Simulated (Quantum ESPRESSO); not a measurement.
# Angle-resolved view of monolayer H-NiS2, part 7 of 8

How far below the vacuum do the levels of monolayer H-NiS2 lie, and where along the normal do they sit?

Quantum ESPRESSO 7.5; DFT, PBEsol, plane waves, ultrasoft GBRV pseudopotentials, scalar-relativistic.

So far. Step 2 (The crystal that the slab is cut from): At this lattice the functional leaves a pressure of -4.8 GPa, which narrows the bands against the functional's own equilibrium. The starting moments died away, so the state found is non-magnetic. Step 6 (Projected DOS and spectra): At the Fermi level the DOS is 1.39 states/eV a cell, and on the broadened curves S 3p holds 49 % of the total there.

## (7) Bands by layer (continued)

Peaks of A(k,E) at the labelled points: for each region the eleven nearest the zero at most, each over 6 % of that point's highest, and the highest may be left out; weight and spread sum the levels within three half widths or 0.3 eV, so near peaks share levels. Peaks of the spectral function, the first 40 of 71 rows:

```
point  weight on  E (eV)  A (1/eV)  weight near the peak  rms spread of levels (eV)
    K      total   -7.08     4.716                     2                          0
    K      total   -6.62     4.807                     2                          0
    K      total   -5.52     7.669                     4                      0.055
    K      total   -3.88     4.559                     2                          0
    K      total   -2.76     9.824                     6                      0.112
    K      total   -1.46     4.519                     2                          0
    K      total   -0.02      4.37                     2                          0
    K      total    1.98     4.298                     2                          0
    K        top   -7.08     0.214                 0.087                          0
    K        top   -6.62     0.227                 0.087                          0
    K        top   -5.56     1.138                 0.569                      0.044
    K        top   -3.88     0.442                 0.199                          0
    K        top   -2.54     0.527                  0.27                       0.08
    K        top   -1.46     0.114                 0.044                          0
    K        top   -0.02     0.513                 0.237                          0
    K        top    1.98     0.887                 0.416                          0
    K     middle   -7.08     3.998                 1.705                          0
    K     middle   -6.62     4.056                 1.705                          0
    K     middle    -5.5     4.834                 2.447                      0.052
    K     middle   -3.88     3.185                 1.376                          0
    K     middle   -2.78     9.165                 5.315                      0.106
    K     middle   -1.46     4.243                 1.896                          0
    K     middle   -0.02     2.926                  1.33                          0
    K     middle    1.98     2.382                 1.103                          0
    Γ      total    -6.9     4.353                     2                          0
    Γ      total    -5.4     8.587                     4                          0
    Γ      total   -3.68     8.627                     4                          0
    Γ      total    -1.9     4.437                     2                          0
    Γ      total    0.18     12.75                    10                      0.189
    Γ      total     0.3     12.52                     8                      0.097
    Γ      total    2.68     4.595                     2                          0
    Γ      total    3.34     4.731                     2                          0
    Γ        top    -6.9     0.918                 0.432                          0
    Γ        top   -5.42     0.182                  0.08                          0
    Γ        top   -3.68     0.211                 0.094                          0
    Γ        top    -1.9     0.405                 0.183                          0
    Γ        top   -0.16     1.347                  0.79                      0.145
    Γ        top    0.32     1.002                 0.556                      0.095
    Γ        top    2.68     0.279                   0.1                          0
    Γ        top    3.34     0.931                 0.404                          0
```

States with weight above 0.08 nearest the zero at K of the zone, within the window kept, -8.0 to 4.0 eV (levels that the program groups as degenerate share a row):

```
E (eV)  weight, total  weight, top  weight, middle  spin
 -2.77           1.00         0.02            0.94  down
 -2.77           1.00         0.02            0.94    up
 -2.54           1.00         0.12            0.72  down
 -2.54           1.00         0.12            0.72    up
 -1.46           1.00         0.02            0.95  down
 -1.46           1.00         0.02            0.95    up
 -0.02           1.00         0.12            0.67  down
 -0.02           1.00         0.12            0.67    up
  1.98           1.00         0.21            0.55  down
  1.98           1.00         0.21            0.55    up
```

States with weight above 0.08 nearest the zero at Γ of the zone, within the window kept, -8.0 to 4.0 eV (levels that the program groups as degenerate share a row):

```
E (eV)  weight, total  weight, top  weight, middle  spin
 -1.91           1.00         0.09            0.78  down
 -1.91           1.00         0.09            0.78    up
 -0.17           1.00         0.28            0.40  down
 -0.17           1.00         0.28            0.40    up
  0.15           2.00         0.11            1.62  down
  0.15           2.00         0.11            1.62    up
  0.35           2.00         0.17            1.45  down
  0.35           2.00         0.17            1.45    up
  2.67           1.00         0.05            0.86  down
  2.67           1.00         0.05            0.86    up
```

States with weight above 0.08 nearest the zero at M of the zone, within the window kept, -8.0 to 4.0 eV (levels that the program groups as degenerate share a row):

```
E (eV)  weight, total  weight, top  weight, middle  spin
 -2.23           1.00         0.02            0.94  down
 -2.23           1.00         0.02            0.94    up
 -2.06           1.00         0.14            0.65  down
 -2.06           1.00         0.14            0.65    up
 -1.79           1.00         0.02            0.93  down
 -1.79           1.00         0.02            0.93    up
  0.79           1.00         0.10            0.70  down
  0.79           1.00         0.10            0.70    up
  1.80           1.00         0.21            0.54  down
  1.80           1.00         0.21            0.54    up
```

## (8) Other settings: self-consistent run

The geometry of step 4 again, with the mixing and the k-mesh changed.

This step: DFT, PBEsol, plane waves, ultrasoft GBRV pseudopotentials, scalar-relativistic; changed: mixing_beta = 0.1, mixing_mode = "TF", K_POINTS = [8, 8, 1] (Quantum ESPRESSO 7.5).

Other settings are tried.

scf.in reads:

```
&control
  calculation = 'scf'
  prefix = 'pes'
  outdir = './tmp'
  pseudo_dir = './pp'
  tprnfor = .true.
/
&system
  ibrav = 0
  nat = 3
  ntyp = 2
  ecutwfc = 40.0
  ecutrho = 200.0
  occupations = 'smearing'
  nbnd = 24
  smearing = 'fd'
  degauss = 0.00367
  nspin = 2
  starting_magnetization(2) = 0.056
/
&electrons
  conv_thr = 3e-09
  mixing_beta = 0.1
  electron_maxstep = 120
  mixing_mode = 'TF'
  mixing_ndim = 8
/
ATOMIC_SPECIES
S 32.0600 s_pbesol_v1.4.uspp.F.UPF
Ni 58.6934 ni_pbesol_v1.4.uspp.F.UPF
CELL_PARAMETERS angstrom
 3.403865670 -0.000000000 0.000000000
 -1.701932840 2.947834140 0.000000000
 0.000000000 0.000000000 17.143441100
ATOMIC_POSITIONS crystal
S 0.666666670 0.333333330 0.563408060
Ni 0.333333330 0.666666670 0.500000000
S 0.666666670 0.333333330 0.436591940
K_POINTS automatic
8 8 1 0 0 0
```

Started as:

```bash
$ OMP_NUM_THREADS=1 mpirun -n 8 pw.x -nk 8 -in scf.in > scf.out
```

The log of the run:

```text
[banner, memory and clock lines left out]
Program PWSCF v.7.5 starts

          URL

     Message from routine setup:
     using ibrav=0 with symmetry is DISCOURAGED, use correct ibrav instead

     G-vector sticks info

     bravais-lattice index     =            0
     lattice parameter (alat)  =       6.4324  a.u.
     unit-cell volume          =    1160.8338 (a.u.)^3
     number of atoms/cell      =            3
     number of atomic types    =            2
     number of electrons       =        30.00
     number of Kohn-Sham states=           24
     kinetic-energy cutoff     =      40.0000  Ry
     charge density cutoff     =     200.0000  Ry
     scf convergence threshold =      3.0E-09
     mixing beta               =       0.1000
     number of iterations used =            8  TF        mixing
     Exchange-correlation= SLA  PW   PSX  PSC
                           (   1   4  10   8   0   0   0)

     celldm(1)=   6.432374  celldm(2)=   0.000000  celldm(3)=   0.000000
     celldm(4)=   0.000000  celldm(5)=   0.000000  celldm(6)=   0.000000

     crystal axes: (cart. coord. in units of alat)
               a(1) = (   1.000000  -0.000000   0.000000 )
               a(2) = (  -0.500000   0.866025   0.000000 )
               a(3) = (   0.000000   0.000000   5.036462 )

     reciprocal axes: (cart. coord. in units 2 pi/alat)
               b(1) = (  1.000000  0.577350 -0.000000 )
               b(2) = (  0.000000  1.154701 -0.000000 )
               b(3) = ( -0.000000 -0.000000  0.198552 )

     PseudoPot. # 1 for S  read from file:
     ./pp/s_pbesol_v1.4.uspp.F.UPF
     Pseudo is Ultrasoft + core correction, Zval =  6.0
     Generated by new atomic code, or converted to UPF format
     Using radial grid of  907 points,  6 beta functions with:
                l(1) =   0
                l(2) =   0
                l(3) =   1
                l(4) =   1
                l(5) =   2
                l(6) =   2
     Q(r) pseudized with  8 coefficients,  rinner =    1.300   1.300   1.300
                                                       1.300   1.300

     PseudoPot. # 2 for Ni read from file:
     ./pp/ni_pbesol_v1.4.uspp.F.UPF
     Pseudo is Ultrasoft + core correction, Zval = 18.0
     Generated by new atomic code, or converted to UPF format
     Using radial grid of  865 points,  6 beta functions with:
                l(1) =   0
                l(2) =   0
                l(3) =   1
                l(4) =   1
                l(5) =   2
                l(6) =   2
     Q(r) pseudized with 10 coefficients,  rinner =    0.980   0.980   0.980
                                                       0.980   0.980

     atomic species   valence    mass     pseudopotential
     S                 6.00    32.06000     S ( 1.00)
     Ni               18.00    58.69340     Ni( 1.00)

     Starting magnetic structure
     atomic species   magnetization
     S               0.000
     Ni              0.056

     12 Sym. Ops. (no inversion) found

   Cartesian axes

     site n.     atom                  positions (alat units)
         1        S      tau(   1) = (   0.5000000   0.2886751   2.8375835  )
         2        Ni     tau(   2) = (  -0.0000000   0.5773503   2.5182311  )
         3        S      tau(   3) = (   0.5000000   0.2886751   2.1988788  )

     number of k points=    10  Fermi-Dirac smearing, width (Ry)=  0.0037
                       cart. coord. in units 2pi/alat
        k(    1) = (   0.0000000   0.0000000   0.0000000), wk =   0.0156250
        k(    2) = (   0.0000000   0.1443376   0.0000000), wk =   0.0937500
        k(    3) = (   0.0000000   0.2886751   0.0000000), wk =   0.0937500
        k(    4) = (   0.0000000   0.4330127   0.0000000), wk =   0.0937500
        k(    5) = (   0.0000000  -0.5773503   0.0000000), wk =   0.0468750
        k(    6) = (   0.1250000   0.2165064   0.0000000), wk =   0.0937500
        k(    7) = (   0.1250000   0.3608439   0.0000000), wk =   0.1875000
        k(    8) = (   0.1250000   0.5051815   0.0000000), wk =   0.1875000
        k(    9) = (   0.2500000   0.4330127   0.0000000), wk =   0.0937500
        k(   10) = (   0.2500000   0.5773503   0.0000000), wk =   0.0937500

     Dense  grid:    55519 G-vectors     FFT dimensions: (  30,  30, 150)

     Smooth grid:    39581 G-vectors     FFT dimensions: (  25,  25, 135)

     Check: negative core charge=   -0.000004
     Generating pointlists ...
     new r_m :   0.2635 (alat units)  1.6947 (a.u.) for type    1
     new r_m :   0.2722 (alat units)  1.7506 (a.u.) for type    2

     Initial potential from superposition of free atoms

     starting charge      27.9999, renormalised to      30.0000

     negative rho (up, down):  5.174E-04 4.564E-04
     Starting wfcs are   21 randomized atomic wfcs +    3 random wfcs

     per-process dynamical memory:    64.7 Mb

     Self-consistent Calculation

     iteration #  1     ecut=    40.00 Ry     beta= 0.10
     Davidson diagonalization with overlap
     ethr =  1.00E-02,  avg # of iterations =  9.6

     negative rho (up, down):  2.011E-03 1.417E-03

     total energy              =    -391.28597814 Ry
     estimated scf accuracy    <      52.57766067 Ry

     total magnetization       =     0.17 Bohr mag/cell
     absolute magnetization    =     0.20 Bohr mag/cell

     iteration #  2     ecut=    40.00 Ry     beta= 0.10
     Davidson diagonalization with overlap
     ethr =  1.00E-02,  avg # of iterations =  4.2

     negative rho (up, down):  3.033E-03 2.948E-03

     total energy              =    -389.41823088 Ry
     estimated scf accuracy    <      13.19173433 Ry

     total magnetization       =     1.06 Bohr mag/cell
     absolute magnetization    =     1.12 Bohr mag/cell

     iteration #  3     ecut=    40.00 Ry     beta= 0.10
     Davidson diagonalization with overlap
     ethr =  1.00E-02,  avg # of iterations =  3.5

     negative rho (up, down):  2.561E-03 2.347E-03

     total energy              =    -391.14120479 Ry
     estimated scf accuracy    <       1.07898436 Ry

     total magnetization       =     0.14 Bohr mag/cell
     absolute magnetization    =     0.20 Bohr mag/cell

     iteration #  4     ecut=    40.00 Ry     beta= 0.10
     Davidson diagonalization with overlap
     ethr =  3.60E-03,  avg # of iterations =  1.1

     negative rho (up, down):  2.298E-03 2.045E-03

     total energy              =    -391.17054919 Ry
     estimated scf accuracy    <       0.31219246 Ry

     total magnetization       =     0.22 Bohr mag/cell
     absolute magnetization    =     0.31 Bohr mag/cell

[...]
total energy              =    -391.12773117 Ry
     estimated scf accuracy    <       0.00000003 Ry

     total magnetization       =     0.00 Bohr mag/cell
     absolute magnetization    =     0.00 Bohr mag/cell

     iteration # 41     ecut=    40.00 Ry     beta= 0.10
     Davidson diagonalization with overlap
     ethr =  9.15E-11,  avg # of iterations =  1.1

     negative rho (up, down):  4.196E-04 4.193E-04

     total energy              =    -391.12773150 Ry
     estimated scf accuracy    <       0.00000002 Ry

     total magnetization       =     0.00 Bohr mag/cell
     absolute magnetization    =     0.00 Bohr mag/cell

     iteration # 42     ecut=    40.00 Ry     beta= 0.10
     Davidson diagonalization with overlap
     ethr =  8.11E-11,  avg # of iterations =  1.8

     negative rho (up, down):  4.159E-04 4.156E-04

     total energy              =    -391.12773171 Ry
     estimated scf accuracy    <       0.00000001 Ry

     total magnetization       =     0.00 Bohr mag/cell
     absolute magnetization    =     0.00 Bohr mag/cell

     iteration # 43     ecut=    40.00 Ry     beta= 0.10
     Davidson diagonalization with overlap
     ethr =  4.37E-11,  avg # of iterations =  1.7

     negative rho (up, down):  4.157E-04 4.155E-04

     total energy              =    -391.12773182 Ry
     estimated scf accuracy    <          8.5E-09 Ry

     total magnetization       =     0.00 Bohr mag/cell
     absolute magnetization    =     0.00 Bohr mag/cell

     iteration # 44     ecut=    40.00 Ry     beta= 0.10
     Davidson diagonalization with overlap
     ethr =  2.83E-11,  avg # of iterations =  1.8

     negative rho (up, down):  4.175E-04 4.175E-04

     total energy              =    -391.12773187 Ry
     estimated scf accuracy    <          6.4E-09 Ry

     total magnetization       =     0.00 Bohr mag/cell
     absolute magnetization    =     0.00 Bohr mag/cell

     iteration # 45     ecut=    40.00 Ry     beta= 0.10
     Davidson diagonalization with overlap
     ethr =  2.14E-11,  avg # of iterations =  1.2

     negative rho (up, down):  4.172E-04 4.171E-04

     total energy              =    -391.12773191 Ry
     estimated scf accuracy    <          4.7E-09 Ry

     total magnetization       =     0.00 Bohr mag/cell
     absolute magnetization    =     0.00 Bohr mag/cell

     iteration # 46     ecut=    40.00 Ry     beta= 0.10
     Davidson diagonalization with overlap
     ethr =  1.56E-11,  avg # of iterations =  2.1

     negative rho (up, down):  4.193E-04 4.193E-04

     total energy              =    -391.12773195 Ry
     estimated scf accuracy    <          3.0E-09 Ry

     total magnetization       =     0.00 Bohr mag/cell
     absolute magnetization    =     0.00 Bohr mag/cell

     iteration # 47     ecut=    40.00 Ry     beta= 0.10
     Davidson diagonalization with overlap
     ethr =  1.00E-11,  avg # of iterations =  1.5

     negative rho (up, down):  4.254E-04 4.254E-04

     Magnetic moment per site  (integrated on atomic sphere of radius R)
     atom   1 (R=0.263)  charge=  3.4014  magn=  0.0000
     atom   2 (R=0.272)  charge= 16.2482  magn=  0.0001
     atom   3 (R=0.263)  charge=  3.4014  magn=  0.0000

     End of self-consistent calculation

 ------ SPIN UP ------------

          k = 0.0000 0.0000 0.0000 (  4973 PWs)   bands (ev):

  -103.7395 -64.6695 -64.1246 -64.1246 -17.2805 -13.1214  -6.9155  -5.4292
    -5.4292  -3.7015  -3.7015  -1.9272  -0.1937   0.1334   0.1334   0.3265
     0.3265   2.6518   3.2979   3.9223   4.3742   5.8908   6.5055   6.5055

          k = 0.0000 0.1443 0.0000 (  5009 PWs)   bands (ev):

  -103.7395 -64.6695 -64.1254 -64.1248 -17.1469 -13.0125  -6.8287  -5.7496
    -5.3610  -3.8388  -3.8281  -2.0377  -0.5262  -0.4404  -0.2192   0.2162
     0.4105   3.4549   3.6061   4.1941   4.6053   6.2502   6.2550   7.1865

          k = 0.0000 0.2887 0.0000 (  4989 PWs)   bands (ev):

  -103.7394 -64.6693 -64.1271 -64.1253 -16.7981 -12.7267  -6.9448  -6.1519
    -5.1793  -4.2581  -4.1038  -2.3946  -1.3547  -1.3437  -0.9343   0.5819
     0.7573   4.1108   4.2546   4.9437   5.1412   6.6075   6.9399   7.7763

          k = 0.0000 0.4330 0.0000 (  4949 PWs)   bands (ev):

  -103.7393 -64.6691 -64.1287 -64.1257 -16.4015 -12.3993  -7.6506  -5.9377
    -4.9638  -4.8350  -4.3485  -2.7107  -1.9212  -1.9168  -1.5560   0.7187
     1.4437   3.9182   4.7913   5.9762   6.0602   6.6669   7.1205   7.9637

          k = 0.0000-0.5774 0.0000 (  4942 PWs)   bands (ev):

  -103.7393 -64.6690 -64.1294 -64.1259 -16.2187 -12.2475  -7.9905  -5.8085
    -5.1198  -4.8597  -4.4430  -2.7061  -2.2480  -2.0782  -1.8039   0.7672
     1.7819   3.8094   4.6913   6.1884   7.1659   7.3670   7.8228   8.1328

          k = 0.1250 0.2165 0.0000 (  4987 PWs)   bands (ev):

  -103.7394 -64.6693 -64.1265 -64.1252 -16.9049 -12.8142  -6.8098  -6.0901
[...]
k = 0.1250 0.3608 0.0000 (  4965 PWs)   bands (ev):

[...]
k = 0.1250 0.5052 0.0000 (  4932 PWs)   bands (ev):

[...]
k = 0.2500 0.4330 0.0000 (  4932 PWs)   bands (ev):

[...]
k = 0.2500 0.5774 0.0000 (  4948 PWs)   bands (ev):

[...]
------ SPIN DOWN ----------

          k = 0.0000 0.0000 0.0000 (  4973 PWs)   bands (ev):

[...]
k = 0.0000 0.1443 0.0000 (  5009 PWs)   bands (ev):

[...]
k = 0.0000 0.2887 0.0000 (  4989 PWs)   bands (ev):

[...]
k = 0.0000 0.4330 0.0000 (  4949 PWs)   bands (ev):

[...]
k = 0.0000-0.5774 0.0000 (  4942 PWs)   bands (ev):

[...]
k = 0.1250 0.2165 0.0000 (  4987 PWs)   bands (ev):

[...]
k = 0.1250 0.3608 0.0000 (  4965 PWs)   bands (ev):

[...]
k = 0.1250 0.5052 0.0000 (  4932 PWs)   bands (ev):

[...]
-5.2402  -5.1862  -4.2481  -2.7985  -2.4169  -2.1419  -1.5656   0.4220
     1.7571   4.5475   5.0548   6.8420   6.8595   7.1939   7.4789   8.1098

          k = 0.2500 0.4330 0.0000 (  4932 PWs)   bands (ev):

  -103.7390 -64.6687 -64.1283 -64.1265 -16.2323 -12.2523  -7.4373  -5.8676
    -5.6815  -5.2343  -4.0514  -2.8722  -2.4670  -2.2276  -1.4441   0.1166
     1.7402   4.9453   6.5427   6.7087   6.7648   7.1574   7.5050   7.9064

          k = 0.2500 0.5774 0.0000 (  4948 PWs)   bands (ev):

  -103.7390 -64.6686 -64.1285 -64.1270 -16.1027 -12.1405  -7.3816  -6.2561
    -5.6077  -5.4402  -3.9838  -2.8536  -2.6979  -2.4653  -1.4897   0.0286
     1.9241   5.0073   6.1889   6.9838   7.8583   8.2257   8.2737   8.5816

     the Fermi energy is    -0.0210 ev

!    total energy              =    -391.12773208 Ry
     estimated scf accuracy    <          2.5E-09 Ry
     smearing contrib. (-TS)   =      -0.00073408 Ry
     internal energy E=F+TS    =    -391.12699800 Ry

     The total energy is F=E-TS. E is the sum of the following terms:
     one-electron contribution =   -1453.05606897 Ry
     hartree contribution      =     728.37867475 Ry
     xc contribution           =     -51.97120894 Ry
     ewald contribution        =     385.52160515 Ry

     total magnetization       =     0.00 Bohr mag/cell
     absolute magnetization    =     0.00 Bohr mag/cell

     convergence has been achieved in  47 iterations

     negative rho (up, down):  4.254E-04 4.254E-04

     Forces acting on atoms (cartesian axes, Ry/au):

     atom    1 type  1   force =    -0.00000000   -0.00000000    0.00033874
     atom    2 type  2   force =     0.00000000    0.00000000    0.00000000
     atom    3 type  1   force =     0.00000000    0.00000000   -0.00033874

     Total force =     0.000479     Total SCF correction =     0.000035

     XML data file, charge density, pseudopotentials, collected wavefunctions

                                        0.00s GPU  (     501 calls)
```

Run time: 27 s. Hardware: 8 MPI ranks of Arm Neoverse V2, shared host; 3.5 min of CPU time.

Residual by cycle:

cycle, log10 residual and a bar from the least value:
```
        1        2.9 ##############################
        5        0.4 #######################
        9       -0.9 ###################
       14       -2.1 ################
       18       -2.4 ###############
       22       -2.7 ##############
       26       -3.0 #############
       30       -3.8 ###########
       34       -4.4 #########
       39       -6.0 ####
       43       -6.9 ##
       47       -7.5
```

The run finished with changed settings (mixing_beta = 0.1, mixing_mode = "TF" and K_POINTS = [8, 8, 1]); it serves as a test.

(Part 7 of 8 ends here.)

[Logs are printed without paths, hosts, clocks, repeated set-up lines and the standing remarks that a program may print on its own settings, such as how far it seeks lower states.]

[Hosts, paths, dates, database ids (printed as entryN), source tags and the programs' standing remarks are cut or masked in the printed files.]

[Maps of the electrostatic potential energy from the unnamed code leave out the sawtooth potential of an applied field or a dipole correction, so their vacuum need not be flat; work functions include it.]
